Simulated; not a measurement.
# Charge state −1 of Rb_Sr in SrO (Fm-3m), part 2 of 2

One charge state (−1) of a substitutional impurity in SrO (Fm-3m), run in a cell of 54 host atoms with 1 Sr taken out and 1 Rb put in.

Plane-wave PAW DFT, r2SCAN; relaxation and single points of a defect supercell at fixed charge in a uniform background.

So far: Set-up; Relaxation, r2SCAN.

## Step 3: Single point on the relaxed structure

Level of this step: plane-wave PAW DFT, r2SCAN; single point of a charged defect supercell on the structure relaxed with r2SCAN; PAW set soft_1.

Defect states can disperse in a cell of this size, so the energy is taken again at a 2×2×2 shifted mesh, on the relaxed structure. This run also reports how far each state near the gap is spread.

The sampling is now a 2×2×2 shifted mesh.

Contents of qm1.point/input.yaml:

```yaml
crystal:
  checkpoint: "../qm1.relax.run"
  host: checkpoint
total_charge: -1
basis:
  ecutwfc: 500
  xc_grid: 2
hamiltonian:
  xc: r2scan
  pseudopotentials: { kind: paw, paw: { folder: soft_1 } }
kpoints:
  mp_grid: { grid: [2, 2, 2], shift: [0.5, 0.5, 0.5] }
scf:
  occupations: { method: fermi_dirac, width: 0.01 }
  max_iter: 60
output:
  forces: true
  eigenvalues: true
  charged_corrections:
    epsilon: 3.86
    static_epsilon: 21.43
    defect_position: [0.5, 0.5, 0.5]
  eigenstates: { localisation: true }
  populations: true
  band_densities: [{ bands: [v1, v1] }, { bands: [c1, c1] }]
  write_density: true
  write_potential: true
  volumetric_format: npy
  elf: true
checkpoint:
  read: "../qm1.relax.run"
  write: "../qm1.point.run"
  compress: false
  write_wavefunctions: false
  write_every: 100000
```

Run with:

```
$ dft run input.yaml --threads 4 --pin off --max-ram 15073MiB --backend cpu --events-out ev --progress --plain --runs-dir out
```

Numbers of over 12 decimals in the logs are rounded to 6 here.

The log of the run:

```text
[...]
Warning: at least one further symmetry operation maps every atom of the structure, as the run holds it, onto an atom to within 2.42e-5 (fractional), and is not used: no operation is sought that the atoms, as the run holds them, miss by more than 2.00e-5, [...]
crystal.checkpoint: the structure is that of <dir>, a `relax` run, at its step 6: its result, under r2scan at a charge of -1 e; 54 atoms read, 0 with a starting moment; crystal.structure_sha256 for this input is
[...]
Crystal: 54 atoms, lattice volume = 927.516 Å³
Basis set: ecut = 500 eV, 23505 PW (Γ), exchange–correlation on 160×160×160 points (8 copies of the dense FFT grid, shifted against one another)
Bands: 270, of which v1, the nominal top of the filled ones, is band 216 counted from 1 (215 counted from 0)
Symmetry: 1 space group operations
[...]
k-points: 4 of 8 (time reversal used)
[...]
SCF iter   1: F=—  HF=-111141.219312 eV  |F-HF|=—  |Δ(HF+E_count)|=         —  Δρ=5.43e-4  dr2=2.89e-3  dr2_τ=1.53e-4  ethr=3.47e-7  ⟨swp⟩=10.2  Hψ=10722  notcnv=0  defer=11
eigensolver tolerance schedule calibrated: the retry pair's looser diagonalisation under-reported the residual by θ = 0.48 (0.12/decade); [...]
[...]
SCF iter   2: F=—  HF=-111141.218684 eV  |F-HF|=—  |Δ(HF+E_count)|=   6.28e-4  Δρ=2.63e-4  dr2=2.95e-4  dr2_τ=1.15e-4  ethr=3.47e-7  ⟨swp⟩=2.0  Hψ=1981  notcnv=0  defer=16
[...]
SCF iter   6: F=-111141.220391 eV  HF=-111141.220391 eV  |F-HF|=6.92e-8  |Δ(HF+E_count)|=  3.64e-10  Δρ=3.42e-6  dr2=8.88e-8  dr2_τ=1.20e-8  ethr=1.56e-11  ⟨swp⟩=20.0  Hψ=9700  notcnv=0
SCF 1 converged in 6 iterations: F = -111141.220391 eV  dr2 = 8.88e-8
[...]
SCF converged after 6 iterations
Free energy (F): -111141.220391 eV
[...]
Internal energy: -111141.220391 eV  (E = F + TS)
E sigma→0 (E₀):  -111141.220391 eV
Fermi energy:    9.543876 eV
[...]
--- Forces (eV/Å), atoms counted from 1 ---
  atom   1  Sr     0.00052715     0.00054892     0.00090980
  atom   2  O      0.00014715     0.00061428     0.00018336
  [... 12 atoms left out ...]
  atom  15  Sr     0.00169342    -0.00184725    -0.00001963
  [... 11 atoms left out ...]
  atom  27  Rb     0.00013958     0.00022899    -0.00005048
  [... 2 atoms left out ...]
  atom  30  O      0.00063038     0.00064611     0.00581376
  atom  31  Sr     0.00017857    -0.00181687     0.00174299
  [... 1 atom left out ...]
  atom  33  Sr     0.00371772     0.00098543     0.00372617
  atom  34  O      0.00052993     0.00566148     0.00014947
  [... 1 atom left out ...]
  atom  36  O     -0.00555941    -0.00071429    -0.00002176
  [... 9 atoms left out ...]
  atom  46  O      0.00607338     0.00016332     0.00071091
  [... 1 atom left out ...]
  atom  48  O      0.00000379    -0.00574946    -0.00045776
  [... 3 atoms left out ...]
  atom  52  O     -0.00034736     0.00001597    -0.00568182
  [... 2 atoms left out ...]
  max |Σ_I F_I| component: 3.56e-3 eV/Å
--- Charged-cell corrections in eV (Makov–Payne, q = -1.000 e, ε = 3.860 of the electrons, 21.430 with the ions) ---
[...]
E_corr1          = +0.552417  (monopole, q²α_M/2εL)
  F Makov-Payne    = n/a  (the rows are of the electrons' constant alone; dft place-levels tells what screens the charge)
[...]
--- Band table (eV) ---
[...]
[... further k-points left out ...]
--- Löwdin populations: 54 sites ---
  site symbol       q [e]
     0     Sr      8.3337
     1      O      7.3904
  [... 12 atoms left out ...]
    14     Sr      8.3291
  [... 11 atoms left out ...]
    26     Rb      8.2499
  [... 2 atoms left out ...]
    29      O      7.3855
    30     Sr      8.3291
  [... 1 atom left out ...]
    32     Sr      8.3290
    33      O      7.3855
  [... 1 atom left out ...]
    35      O      7.3855
  [... 9 atoms left out ...]
    45      O      7.3855
  [... 1 atom left out ...]
    47      O      7.3855
  [... 3 atoms left out ...]
    51      O      7.3855
  [... 2 atoms left out ...]
  spilling = 0.018156 (of n_electrons = 432.000000)
--- Band densities, each state counted as filled ---
  window                                       electrons  max residual (eV)  cut levels
  bands: [v1, v1]                               2.000000             2.2e-9           1
  bands: [c1, c1]                               2.000000             2.2e-4           0
```

Wall time 2.4 min (4 threads of Arm Neoverse V1, shared host); peak memory 5.6 GiB.

Reading the cycles: dr2 is the Hartree energy of the density residual (eV), the measure of convergence; HF is the Harris–Foulkes estimate of the energy, which meets the free energy F at convergence.

Under r2SCAN at a 2×2×2 shifted mesh the largest force component on this structure is 0.01 eV/Å.

From eigenstates.tsv, first k-point; energies on the run's zero. The participation number counts the atoms that a state is spread over, of 54; bands count from 0.

```
spin  band  energy (eV)  occupation  participation  largest share on  share
both   210        7.359        2.00           19.9               O30   0.07
both   211        7.363        2.00           27.8               O30   0.06
both   212        7.363        2.00           27.8               O34   0.06
both   213        7.510        2.00           10.1                O2   0.15
both   214        7.554        2.00            9.9                O2   0.17
both   215        7.554        2.00            9.9                O2   0.17
both   216       11.734        0.00           47.8               Sr1   0.03
both   217       11.801        0.00           48.7               Sr3   0.03
both   218       11.801        0.00           48.7              Sr19   0.03
both   219       12.287        0.00           48.8              Sr11   0.03
both   220       12.287        0.00           48.8              Sr23   0.03
```

Under r2SCAN at the first k-point of a 2×2×2 shifted mesh, the highest filled state is spread over 10 of 54 atoms, and the lowest empty one, 4.18 eV above it, is spread over 48 of 54 atoms.

Löwdin populations of the atoms near the centre, and their excess over far atoms of the same element, which can also hold differences between inequivalent host sites (the log counts sites from 0):

```
atom  distance from the centre (Å)  electrons  excess
Rb27                          0.00      8.250       -
 O52                          2.76      7.386   0.006
 O34                          2.76      7.386   0.006
 O36                          2.76      7.386   0.006
 O46                          2.76      7.386   0.006
 O48                          2.76      7.386   0.006
 O30                          2.76      7.386   0.006
Sr31                          3.63      8.329  -0.004
```

Smooth density of the highest filled band in the ac plane at fractional y = 0.500, through the centre, with atoms of Sr and Rb within 0.45 Å of it.

Ten steps, logarithmic in the rise over the least value, from '_' (0.00 × 1e-2 Å⁻³) to '@' (1.97 × 1e-2 Å⁻³), each cell a mean:
```
____....__________________________......______________________
__..::::..__________________......__......____________________
__..::--::__________________::--::..__________________________
______....__..______________........__________________________
__________................____......__________________________
____________..::::--------::....__..__________________________
____________..::--==========--::::....________________________
____________..--======--==----::------::..____________________
____________..--====--::::----::::--====::..____________....__
..__________..--====--::++####++::::======::____________......
__........____::--------**@@@@%%++::::------..__..........__..
____..--::__..__::::::::==%%%%##**##==::::::::........--::..__
____..::::........::----::==++##@@@@##==::----::____..::::..__
......______....__::--====::::**%%@@##==--====--..____________
........__________..::======::::==++++::::======::..__________
____..______________..::--==--::::----::--======::..__________
________________________..::::::----==========--::..__________
____________________________....::--======------::____________
__________________________......__..::::::::::::::....________
____________________________..__________..______....__________
____________________________..::....________________..::::..__
______________________....__..::::..________________..--::..__
______________________......____....__________________......__
________________________....______....________________________
```
Columns run along a (10.9 Å), rows up along c (10.9 Å). Atoms in or near the plane, at fractional coordinates: Sr at (0.17, 0.17), Sr at (0.17, 0.50), Sr at (0.17, 0.83), Sr at (0.50, 0.17), Rb at (0.50, 0.50), Sr at (0.50, 0.83), Sr at (0.83, 0.17), Sr at (0.83, 0.50), Sr at (0.83, 0.83).

Smooth density of the lowest empty band in the ac plane at fractional y = 0.500, through the centre, with atoms of Sr and Rb within 0.45 Å of it.

Ten steps, logarithmic in the rise over the least value, from '0' (0.05 × 1e-3 Å⁻³) to '9' (5.70 × 1e-3 Å⁻³), each cell a mean:
```
7788887777788988788888888888888
8889998777778999888888899998888
8999998877778999998888999899988
8899627988888972799888898459988
7888865999888996589888899868998
7777899888888888998877888999988
7777889988888888899877778889988
7777788887777777889987777888888
8877888888777777789998878888888
8998899888777777788899988998888
8999899887777766788889998899888
7899737887777754577778887169987
7789976998887876467777888868998
8888998999988887677777889998998
8888888888999887777777888888888
8888888777889987777777888887778
8888888777789988778887889887777
8899998887778998888888889987777
8899899988788887898888997888877
8899638988888980699888998248988
8899977998888997788887888768998
8889999998888889999877778999998
8888888888888888899877777899888
7888888888888887888887777888887
```
Columns run along a (10.9 Å), rows up along c (10.9 Å). Atoms in or near the plane, at fractional coordinates: Sr at (0.17, 0.17), Sr at (0.17, 0.50), Sr at (0.17, 0.83), Sr at (0.50, 0.17), Rb at (0.50, 0.50), Sr at (0.50, 0.83), Sr at (0.83, 0.17), Sr at (0.83, 0.50), Sr at (0.83, 0.83).

ELF in the ac plane at fractional y = 0.500, through the centre, with atoms of Sr and Rb within 0.45 Å of it. It is the smooth field of the valence electrons, not physical close to the nuclei.

Values, 13 rows by 16 columns, each cell a mean:
```
0.07 0.34 0.34 0.10 0.12 0.06 0.25 0.38 0.16 0.11 0.09 0.15 0.41 0.26 0.09 0.13
0.12 0.76 0.61 0.65 0.17 0.05 0.59 0.69 0.66 0.32 0.05 0.33 0.78 0.60 0.53 0.08
0.05 0.41 0.61 0.66 0.56 0.04 0.22 0.68 0.55 0.74 0.10 0.10 0.60 0.53 0.78 0.28
0.10 0.10 0.24 0.51 0.35 0.05 0.07 0.16 0.47 0.44 0.08 0.12 0.10 0.34 0.48 0.16
0.04 0.15 0.12 0.04 0.06 0.04 0.21 0.26 0.08 0.05 0.05 0.07 0.17 0.08 0.07 0.09
0.13 0.74 0.73 0.51 0.09 0.09 0.71 0.78 0.70 0.24 0.04 0.37 0.80 0.69 0.30 0.09
0.06 0.58 0.48 0.62 0.48 0.04 0.50 0.63 0.42 0.75 0.13 0.19 0.72 0.36 0.75 0.19
0.10 0.13 0.47 0.71 0.49 0.05 0.08 0.45 0.75 0.76 0.21 0.06 0.22 0.60 0.72 0.24
0.05 0.08 0.04 0.07 0.07 0.04 0.06 0.05 0.08 0.12 0.04 0.04 0.06 0.04 0.08 0.06
0.11 0.60 0.61 0.26 0.11 0.07 0.46 0.69 0.43 0.08 0.06 0.31 0.70 0.53 0.15 0.11
0.09 0.72 0.45 0.67 0.29 0.04 0.50 0.61 0.52 0.54 0.05 0.28 0.75 0.40 0.69 0.12
0.07 0.23 0.66 0.76 0.56 0.06 0.12 0.55 0.72 0.75 0.12 0.08 0.40 0.69 0.80 0.29
0.08 0.10 0.08 0.22 0.14 0.05 0.12 0.06 0.16 0.19 0.05 0.10 0.07 0.12 0.21 0.07
```
Columns run along a (10.9 Å), rows up along c (10.9 Å). Atoms in or near the plane, at fractional coordinates: Sr at (0.17, 0.17), Sr at (0.17, 0.50), Sr at (0.17, 0.83), Sr at (0.50, 0.17), Rb at (0.50, 0.50), Sr at (0.50, 0.83), Sr at (0.83, 0.17), Sr at (0.83, 0.50), Sr at (0.83, 0.83).

From the caveats of place-levels on the r2SCAN run of this state at a 2×2×2 shifted mesh, each cut to its opening words:

- charge −1: it parts from the run at its places by a charge that spreads by about 3.2 Å along one vector (1.5 Å or more is wide), by its potential at epsilon 3.86, taken [...]
- charge −1: its alignment with the host at atomic sites is doubtful: the cell is too small to show whether the defect's potential has decayed: take a larger one

## Step 4: Summary of results

```
charge                                                                 : −1
total moment                                                           : none, the run has no spin polarisation
energy gained in the first finished relaxation of this state as set up : 1.41 eV, from the randomly displaced start
largest displacement from the ideal sites                              : 0.18 Å
neighbours of Rb27                                                     : O 2.76, O 2.76, O 2.76, O 2.76, O 2.76, O 2.76 Å
move of Rb27 off its site                                              : 0.00 Å
highest filled state at the first k-point                              : spread over 10 of 54 atoms
lowest empty state at the first k-point                                : 4.18 eV above it, spread over 48 of 54 atoms
```

What this shows: At charge −1 the cell relaxes by 1.41 eV from its start (a figure that depends in part on that start) in its first finished relaxation; after the last one (r2SCAN) atoms stand up to 0.18 Å from the ideal sites; at the first k-point the highest filled state is spread over 10 of 54 atoms and the lowest empty one lies 4.18 eV above it. place-levels (r2SCAN) holds charge −1 at 0 μB, and puts (0/−1) at 0.14 eV above the valence top, with a gap of 3.80 eV. The energy fell by 1.406 eV from the randomly displaced start; against the sites as typed, O30 ends farthest off, by 0.18 Å, once the mean shift is taken out. Against a neutral run at the same places, place-levels reads the difference in charge as wide (3.17 Å where it is widest against the cell, wide from 1.55 Å); the carrier so read can be that of either run. Limits: r2SCAN makes the gap too small and tends to spread out bound carriers.

[Logs are printed without paths, hosts, clocks, repeated set-up lines and the standing remarks that a program may print on its own settings, such as how far it seeks lower states.]

[Hosts, paths, dates, database ids (printed as entryN), source tags and the programs' standing remarks are cut or masked in the printed files.]

[A defect's name tells the site on which it was built; relaxed atoms can leave that site.]

[For some hosts the program warned that the k-mesh of the response run may be too coarse for force constants and the static dielectric constant; such warnings are not shown here.]
